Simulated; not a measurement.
# CaO (Fm-3m): Mg_i (void), q = 0, part 2 of 2

Aim: the structure, spin and electronic states of Mg_i (void) in CaO (Fm-3m) with charge 0. The model is a cell of 54 host atoms with 1 Mg put in.

Plane-wave PAW DFT, r2SCAN; relaxation and single points of a defect supercell.

So far: The structure; Geometry, r2SCAN.

### 2. Geometry, r2SCAN (continued)

Level of this step: plane-wave PAW DFT, r2SCAN; relaxation of all atoms of a defect supercell; PAW set soft_1.

Relaxation path:

```
step  energy less that of the first step (eV)  largest force component (eV/Å)
   1                                   0.0000                          4.4790
   2                                  -4.6496                          2.1201
   3                                  -6.2269                          0.5742
   4                                  -6.3808                          0.2807
   5                                  -6.3033                          0.4428
   6                                  -6.4096                          0.0475
   7                                  -6.4106                          0.0301
   8                                  -6.4098                          0.0481
   9                                  -6.4109                          0.0114
```

Relaxation steps 5, 8 were tried and not accepted.

The atoms that moved most (Å, from the sites as typed, ahead of the random displacement, the mean shift of all atoms taken out):

```
atom      dx      dy      dz  length
Ca13   0.215   0.214  -0.228   0.379
Ca35  -0.228   0.213   0.215   0.379
 Ca5   0.213  -0.227   0.214   0.378
Ca17  -0.209  -0.209  -0.208   0.361
 O16   0.088   0.090  -0.088   0.153
 O54  -0.087   0.089   0.088   0.153
 O12   0.088  -0.087   0.087   0.151
 O18  -0.077  -0.078  -0.078   0.134
```

The largest force component ends at 0.0114 eV/Å, within the tolerance of 0.02 eV/Å. The energy fell by 6.41 eV, counted from the randomly displaced start.

Neighbours of Mg55 at the end:

| atom | distance (Å) |
| --- | --- |
| O18 | 1.925 |
| O12 | 1.929 |
| O54 | 1.930 |
| O16 | 1.930 |
| Ca13 | 2.449 |
| Ca35 | 2.449 |
| Ca5 | 2.450 |
| Ca17 | 2.454 |

### 3. Single point on the relaxed structure

Defect states can disperse in a cell of this size, so the energy is taken again at a 2×2×2 shifted mesh, on the relaxed structure. This run also reports how far each state near the gap is spread, and the spin density at the nuclei.

The sampling is now a 2×2×2 shifted mesh.

Contents of q0_M2.point/input.yaml:

```yaml
crystal:
  checkpoint: "../q0_M2.relax.run"
  host: checkpoint
basis:
  ecutwfc: 500
  xc_grid: 2
hamiltonian:
  xc: r2scan
  pseudopotentials: { kind: paw, paw: { folder: soft_1 } }
kpoints:
  mp_grid: { grid: [2, 2, 2], shift: [0.5, 0.5, 0.5] }
magnetization:
  spin_polarized: true
  initial_magnetization: 2
  spin_locking: { lock_magnetization: hard }
scf:
  occupations: { method: fermi_dirac, width: 0.01 }
  max_iter: 80
output:
  forces: true
  eigenvalues: true
  charged_corrections:
    epsilon: 3.85
    static_epsilon: 16.67
    defect_position: [0.083333, 0.75, 0.75]
  eigenstates: { localisation: true }
  populations: true
  efg: {}
  band_densities: [{ bands: [v1, v1] }, { bands: [c1, c1] }]
  write_density: true
  write_potential: true
  volumetric_format: npy
checkpoint:
  read: "../q0_M2.relax.run"
  write: "../q0_M2.point.run"
  compress: false
  write_wavefunctions: false
  write_every: 100000
```

Launch:

```bash
$ dft run input.yaml --threads 4 --pin off --max-ram 15073MiB --backend cpu --events-out ev --progress --plain --runs-dir out
```

Numbers of over 12 decimals in the logs are rounded to 6 here.

Output:

```text
[...]
crystal.checkpoint: the structure is that of <dir>, a `relax` run, at its step 9: its result, under r2scan at a charge of 0 e; 55 atoms read, 0 with a starting moment; crystal.structure_sha256 for this input is
[...]
Crystal: 55 atoms, lattice volume = 744.345 Å³
Basis set: ecut = 500 eV, 18883 PW (Γ), exchange–correlation on 150×150×150 points (8 copies of the dense FFT grid, shifted against one another)
Bands: 277, of which v1, the nominal top of the filled ones, is band 221 counted from 1 (220 counted from 0)
Symmetry: 1 space group operations
[...]
k-points: 4 of 8 (time reversal used)
[...]
Stability of the state it starts from, as read at its close in the collinear treatment: not read, because the mixer in use, unlike msr1, does not test its closes by its own steps (another_mixer); its run was given moments
Starting moments: Σ|m| = 2 μB on 55 of 55 sites; this step starts from the density that it was given
[...]
SCF iter  10: F=-66559.694875 eV  HF=-66559.694875 eV  |F-HF|=3.67e-9  |Δ(HF+E_count)|=   1.23e-8  Δρ=8.31e-7 (↑7.97e-7 ↓8.31e-7)  dr2=9.91e-9  dr2_τ=3.49e-10  dr2_m=1.02e-10  M=2.000 μB ∫|m|=2.190 μB  ethr=7.11e-12  ⟨swp⟩=6.0  Hψ=10831  notcnv=0
SCF 1 converged in 10 iterations: F = -66559.694875 eV  dr2 = 9.91e-9
[...]
this state was not tested for a lower state beside it, because the mixer in use, unlike msr1, does not test its closes by its own steps (another_mixer; see scf.mixing.algorithm and scf.lower_state_search)
SCF converged after 10 iterations
Magnetization: 2.0000 μB (222.0000 up, 220.0000 down)
Absolute magnetization: 2.1917 μB (∫|ρ↑−ρ↓|, with the PAW one-centre terms)
[...]
Per-site moments (μB) at R_I (Å): [(0.022558, 0.977422), (-0.000505179, 0.986037), (0.025868, 0.978969), [... 52 left out ...]
Free energy (F): -66559.694875 eV
[...]
Internal energy: -66559.689757 eV  (E = F + TS)
E sigma→0 (E₀):  -66559.692316 eV
Entropy (-TS):   -0.005118 eV (-0.093 meV/atom)
Fermi energy:    12.375658 (↑ 12.634229, ↓ 9.798415) eV
[...]
--- Forces (eV/Å), atoms counted from 1 ---
  atom   1  Ca    -0.05996640     0.01986124     0.01531786
  atom   2  O      0.01197098    -0.00129463     0.00236624
  [... 2 atoms left out ...]
  atom   5  Ca     0.00903549     0.02616952     0.00696655
  [... 6 atoms left out ...]
  atom  12  O     -0.01625245     0.03392686    -0.01549795
  atom  13  Ca     0.00573306     0.00695259     0.02613488
  [... 2 atoms left out ...]
  atom  16  O     -0.01365738    -0.01666749     0.02989049
  atom  17  Ca    -0.01404225    -0.01468676    -0.01737921
  atom  18  O     -0.00977262    -0.00781518    -0.00924494
  [... 2 atoms left out ...]
  atom  21  Ca    -0.00792702    -0.00656268     0.07660152
  [... 13 atoms left out ...]
  atom  35  Ca     0.02860350     0.01162982     0.00425308
  [... 18 atoms left out ...]
  atom  54  O      0.03053822    -0.01573859    -0.01508003
  atom  55  Mg     0.00795485    -0.00354067     0.01035399
  max |Σ_I F_I| component: 4.84e-2 eV/Å
--- PAW observables at the nuclei: V_zz in 10²¹ V/m², potentials from the cell's mean, atoms counted from 1 ---
  [... 8 lines on atoms farther from the defect left out ...]
  atom   5  Ca V_zz =    +4.004031   η = 0.0165   by run symmetry: allowed
            electrostatic potential = -2216.810924 V   contact ρ = 41614.456790 e/Å³   contact ρ_s (e/Å³): all electrons -0.040559, valence +0.019466
  [... 12 lines on atoms farther from the defect left out ...]
  atom  12  O  V_zz =    +0.508578   η = 0.1544   by run symmetry: allowed
[...]
atom  13  Ca V_zz =    +4.040934   η = 0.0143   by run symmetry: allowed
[...]
atom  16  O  V_zz =    +0.523320   η = 0.1426   by run symmetry: allowed
[...]
atom  17  Ca V_zz =    +3.843848   η = 0.0017   by run symmetry: allowed
[...]
atom  18  O  V_zz =    +0.368430   η = 0.0115   by run symmetry: allowed
[...]
atom  21  Ca V_zz =    +1.024937   η = 0.0067   by run symmetry: allowed
[...]
atom  35  Ca V_zz =    +4.031064   η = 0.0155   by run symmetry: allowed
[...]
atom  54  O  V_zz =    +0.519783   η = 0.1433   by run symmetry: allowed
[...]
atom  55  Mg V_zz =    -0.122243   η = 0.2055   by run symmetry: allowed
[...]
--- Band table (eV; the first three rows and the last of 8) ---
[...]
[... further k-points left out ...]
--- Löwdin populations: 55 sites ---
  site symbol       q [e]    m [muB]
     0     Ca      8.3321     0.0016
     1      O      7.3619    -0.0031
  [... 2 atoms left out ...]
     4     Ca      8.3148     0.0023
  [... 6 atoms left out ...]
    11      O      7.3759    -0.0017
    12     Ca      8.3146     0.0023
  [... 2 atoms left out ...]
    15      O      7.3758    -0.0017
    16     Ca      8.3150     0.0019
    17      O      7.3752    -0.0014
  [... 2 atoms left out ...]
    20     Ca      8.3322     0.0019
  [... 13 atoms left out ...]
    34     Ca      8.3147     0.0023
  [... 18 atoms left out ...]
    53      O      7.3758    -0.0017
    54     Mg      8.4472     0.0054
  spilling = 0.022184 (of n_electrons = 442.000000)
--- Band densities, each state counted as filled ---
  window                                       electrons  max residual (eV)  cut levels
  bands: [v1, v1]                    1.000000 + 1.000000             1.3e-4           2
  bands: [c1, c1]                    1.000000 + 1.000000             5.8e-5           2
```

Wall time 4.9 min (4 threads of Arm Neoverse V1, shared host); peak memory 5.4 GiB.

Reading the cycles: dr2 is the Hartree energy of the density residual (eV), the measure of convergence; HF is the Harris–Foulkes estimate of the energy, which meets the free energy F at convergence.

Under r2SCAN at a 2×2×2 shifted mesh the largest force component on this structure is 0.08 eV/Å.

States next to the filling edge at the first k-point, on the run's own zero (eigenstates.tsv). The participation number counts the atoms that a state is spread over, of 55; bands count from 0.

```csv
spin,band,energy (eV),occupation,participation,largest share on,share
down,214,7.189,1.00,20.0,O14,0.10
down,215,7.235,1.00,18.2,O22,0.11
down,216,7.235,1.00,18.2,O26,0.13
down,217,7.348,1.00,15.2,O46,0.16
down,218,7.477,1.00,18.8,O46,0.12
down,219,7.478,1.00,18.8,O46,0.12
down,220,12.326,0.00,44.5,Ca13,0.04
down,221,12.326,0.00,44.5,Ca5,0.04
down,222,12.404,0.00,44.3,Ca17,0.04
down,223,12.788,0.00,42.8,Ca5,0.05
down,224,12.788,0.00,42.8,Ca35,0.05
up,217,7.344,1.00,15.2,O46,0.16
up,218,7.478,1.00,18.9,O46,0.12
up,219,7.478,1.00,18.9,O46,0.12
up,220,12.218,1.00,43.9,Ca13,0.04
up,221,12.218,1.00,43.9,Ca5,0.04
up,222,12.313,1.00,44.2,Ca17,0.04
up,223,12.686,0.01,42.1,Ca13,0.05
up,224,12.686,0.01,42.1,Ca35,0.05
up,225,12.750,0.00,42.0,Ca17,0.05
up,226,13.230,0.00,51.0,Ca13,0.03
up,227,13.292,0.00,45.1,Ca17,0.03
```

Löwdin populations of the atoms near the centre, and their excess over far atoms of the same element, which can also hold differences between inequivalent host sites (the log counts sites from 0):

```
atom  distance from the centre (Å)  electrons  excess
Mg55                          0.01      8.447       -
 O16                          1.92      7.376   0.013
 O12                          1.93      7.376   0.013
 O54                          1.93      7.376   0.013
 O18                          1.94      7.375   0.013
Ca17                          2.44      8.315  -0.016
Ca35                          2.45      8.315  -0.016
 Ca5                          2.45      8.315  -0.016
```

The largest moments in the atoms' spheres: Ca51 0.04, Ca9 0.04, Ca47 0.04, Ca15 0.03, Ca11 0.03, Ca53 0.03 μB.

Isotropic hyperfine couplings from the contact spin densities (Fermi contact term with core polarisation, no dipolar part), the largest:

| atom | isotope | distance from the centre (Å) | contact spin density (e/Å³) | A (MHz) |
| --- | --- | --- | --- | --- |
| Mg55 | 25Mg | 0.01 | 0.137 | -2.8 |
| Ca9 | 43Ca | 5.22 | -0.0808 | 1.8 |
| Ca51 | 43Ca | 5.22 | -0.0808 | 1.8 |
| Ca47 | 43Ca | 5.22 | -0.0807 | 1.8 |
| Ca11 | 43Ca | 5.21 | -0.0725 | 1.6 |
| Ca15 | 43Ca | 5.22 | -0.0726 | 1.6 |
| Ca53 | 43Ca | 5.21 | -0.0725 | 1.6 |
| Ca45 | 43Ca | 6.23 | -0.0614 | 1.4 |
| Ca7 | 43Ca | 3.99 | -0.0590 | 1.3 |
| Ca49 | 43Ca | 4.00 | -0.0590 | 1.3 |

Spin density in the ac plane at fractional y = 0.750, through the centre, with atoms of Mg within 0.45 Å of it.

Ten even steps from '_' (-0.03 × 1e-2 e/Å³) to '@' (1.02 × 1e-2 e/Å³), each cell a mean:
```
--..__........::**%%==..........::++%%##--::::::....__--**
==::____________..==--..____________--++::____________..==
--::..__________..::--::____________..----::__________..::
::::..__________..::----::..________..------::..________..
________________..::::----::..______::----==--::..________
__....____..______..::--==----::____::--======--::______..
......__..::::..__..::--======--::..::==++++====--..__....
::::..__..::--==--::----------==++********========--::::--
--::..____..::--==##%%++--::::::::++@@%%--::::::::--==##**
::..__________....--##**::......____==##--____........==**
--..______________..==++::__________..====::__________..--
==--::..________..::--====::________..::----::..______..--
====--::..______..::--++++==::..____..::------::..____..--
========--::..__..::==++**++==--..__..::--==----::..__..--
++++====----::....--==++++++**++==..::======--------::..--
**++==------======++========++**##****##++--------==++++**
**--::::::..::--##%%==::::::::----==##%%==::::....::--**@@
**..____________::**==..____....____--##--____________..++
++--..__________..::--::____________::****--..________..::
--==--..________....::::....______..::==**++--..______..::
--==----::______....::::::....______::==++**++--::____..::
--====----::____....::::::::::..____..--++****++==::..::::
==----------::....::::::::::::::::..::--==++++++====++**++
--::::::::----==++++--::::::::::==**++++====--------==%%%%
```
Columns run along a (10.2 Å), rows up along c (10.2 Å). Atoms in or near the plane, at fractional coordinates: Mg at (0.08, 0.75).

Valence density in the ac plane at fractional y = 0.750, through the centre, with atoms of Mg within 0.45 Å of it. It is the smooth field of the valence electrons, not physical close to the nuclei.

Ten steps, logarithmic in the rise over the least value, from '_' (0 e/Å³) to '@' (22 e/Å³), each cell a mean:
```
::..________..::====--..__....__..--====::..________..::::
........::::....::----::..::::::..::----::......::::......
____..::----::............::----::............::------....
......::--==--::..________..------::..________..--====::..
--**##==::----::..__________..::::::..__________..----::..
--%%@@%%==........____________........____________........
..++%%%%++..__....______________..::::..____________....__
____::==--..____..::..__________::--==--..________..::::..
........::......::----::..........--====::..__......::----
::....::----::....::--::::::::::..::------....::::::::::--
......::--==--::..........::----::............::----::....
______..::----::..________..::----::..______..::------....
________....::::..__________..::::::..________..::::::....
____________....______________........____________......__
____________....::..____________..::::..____________..::..
::..________..------..__________::--==--..________..::----
==::......__..::====--..__........--====--..........::--==
--::....::::....::----::..::::::..::------....::::::..::--
........------::..........::----::............::----::....
______..::----::..________..------::..______..::------..__
________..::::::..__________..::::::..__________..::::....
____________......____________........____________..::....
____________..::::..____________..::....__________..::::::
::__________..------::__________::------..__________::----
```
Columns run along a (10.2 Å), rows up along c (10.2 Å). Atoms in or near the plane, at fractional coordinates: Mg at (0.08, 0.75).

Electrostatic potential energy in the ac plane at fractional y = 0.750, through the centre, with atoms of Mg within 0.45 Å of it. With pseudopotentials it is smooth inside the atoms' cores, unlike the true potential.

Ten even steps from '_' (-16 eV) to '@' (12 eV), each cell a mean:
```
++##@@@@@@@@%%++____--**@@@@@@@@##--____==##@@@@@@@@##++==
**##@@@@@@@@@@##++::--**%%@@@@@@@@**--::==##@@@@@@@@@@%%##
####%%@@##**%%@@%%##**##%%@@%%##@@@@%%****##@@@@##**%%%%%%
++--++####==**@@@@@@%%%%@@@@%%**%%@@@@@@%%%%@@@@%%==++%%##
..____::**##%%@@@@@@@@@@@@@@@@@@@@@@@@@@@@@@@@@@@@%%##%%##
::______..##%%@@@@@@@@@@@@@@@@@@%%%%@@@@@@@@@@@@@@@@@@%%##
++..______==##%%%%%%%%@@@@@@@@%%##****##%%@@@@@@%%%%%%%%##
##**--....++####**++**##@@@@@@%%++::..--##%%@@@@%%##++++**
**##%%######%%##++----++%%@@@@@@##::____==##@@@@@@##++::--
++##%%@@%%%%@@%%##++--==##%%@@@@%%**--::==##@@@@@@%%##==--
**##@@@@##==##@@@@##****##%%%%##@@@@%%****%%@@@@####%%##**
%%%%@@@@@@****@@@@@@%%%%%%@@%%####@@@@@@%%@@@@@@##**%%@@%%
@@@@@@@@@@@@@@@@@@@@@@@@@@@@@@@@@@@@@@@@@@@@@@@@@@@@@@@@@@
@@@@@@@@@@@@@@%%@@@@@@@@@@@@@@@@%%%%@@@@@@@@@@@@@@@@%%%%@@
%%@@@@@@@@%%##****##%%@@@@@@@@%%##****##@@@@@@@@@@%%******
++##@@@@@@%%**--..--**%%@@@@@@%%++::..--##@@@@@@@@##==....
..++%%@@@@@@%%==____::**@@@@@@@@##::____==##@@@@@@%%**..__
::++%%@@@@@@@@##==::--**%%@@@@@@@@**--::==##@@@@@@@@%%++::
**##%%@@%%##%%@@%%##**##%%@@%%##@@@@##****##@@@@##%%@@%%##
%%%%@@@@@@####@@@@@@%%%%@@@@%%**%%@@@@@@%%%%@@@@%%**%%@@@@
@@@@@@@@@@@@@@@@@@@@@@@@@@@@@@@@@@@@@@@@@@@@@@@@@@%%%%@@@@
@@@@@@@@@@@@@@%%@@@@@@@@@@@@@@@@%%%%@@@@@@@@@@@@%%%%####%%
##%%@@@@@@%%##****##%%@@@@@@@@%%##****##%%@@@@@@%%##++==++
**%%@@@@@@%%##==..--**%%@@@@@@%%++::..==##%%@@@@@@##++----
```
Columns run along a (10.2 Å; values clipped at the 3rd and 97th percentile), rows up along c (10.2 Å). Atoms in or near the plane, at fractional coordinates: Mg at (0.08, 0.75).

From the caveats of place-levels on the r2SCAN run of this state at a 2×2×2 shifted mesh, each cut to its opening words:

- charge 0 (2 μB): its alignment with the host at atomic sites is doubtful: the mean over the far sites moves by -0.0845 eV from their farther parts to their nearer, more than [...]
- charge 0 (2 μB): its displacements don't fall off away from the defect: farther atoms stand 0.016 Å off the host's places
- charge 0 (2 μB): its moments are held at its close (magnetization.spin_locking), by a field of 0.255 eV a Bohr magneton, and its energy and levels are of the state that this [...]
- charge 0 (2 μB): flagged: stability check not made

### 4. What came out

```json
{
  "charge": "0",
  "total moment": "2.00 μB, locked in the input",
  "energy over the lowest state of this charge, uncorrected": "0.31 eV",
  "energy gained in the first finished relaxation of this state as set up": "6.41 eV, from the start as set up",
  "largest displacement from the places given at the start": "0.38 Å",
  "neighbours of Mg55": "O 1.93, O 1.93, O 1.93, O 1.93, Ca 2.45, Ca 2.45, Ca 2.45, Ca 2.45 Å",
  "states at the filling edge": "filled in part"
}
```

At charge 0 the cell relaxes by 6.41 eV from its start (a figure that depends in part on that start) in its first finished relaxation; after the last one (r2SCAN) atoms stand up to 0.38 Å from the places given at the start. place-levels (r2SCAN) holds charge 0 at 0 μB (lowest) and 2 μB (0.31 eV over the lowest), and puts (+1/0) at 4.25 eV (with band filling) above the valence top, with a gap of 4.20 eV. Another run of this charge, with another spin or start, lies 0.31 eV lower under r2SCAN at a 2×2×2 shifted mesh, so this is not the ground state. The energy fell by 6.411 eV from the randomly displaced start; against the sites as typed, Ca13 ends farthest off, by 0.38 Å, once the mean shift is taken out. Under r2SCAN at a 2×2×2 shifted mesh, some levels at the filling edge are filled in part, under a smearing of 0.01 eV. Under r2SCAN the spin or a carrier reads as spread out; as far as it is, those hyperfine couplings shrink as the cell grows and aren't those of a centre alone. Limits: r2SCAN makes the gap too small and tends to spread out bound carriers.

[Logs are printed without paths, hosts, clocks, repeated set-up lines and the standing remarks that a program may print on its own settings, such as how far it seeks lower states.]

[Hosts, paths, dates, database ids (printed as entryN), source tags and the programs' standing remarks are cut or masked in the printed files.]

[A defect's name tells the site on which it was built; relaxed atoms can leave that site.]

[For some hosts the program warned that the k-mesh of the response run may be too coarse for force constants and the static dielectric constant; such warnings are not shown here.]
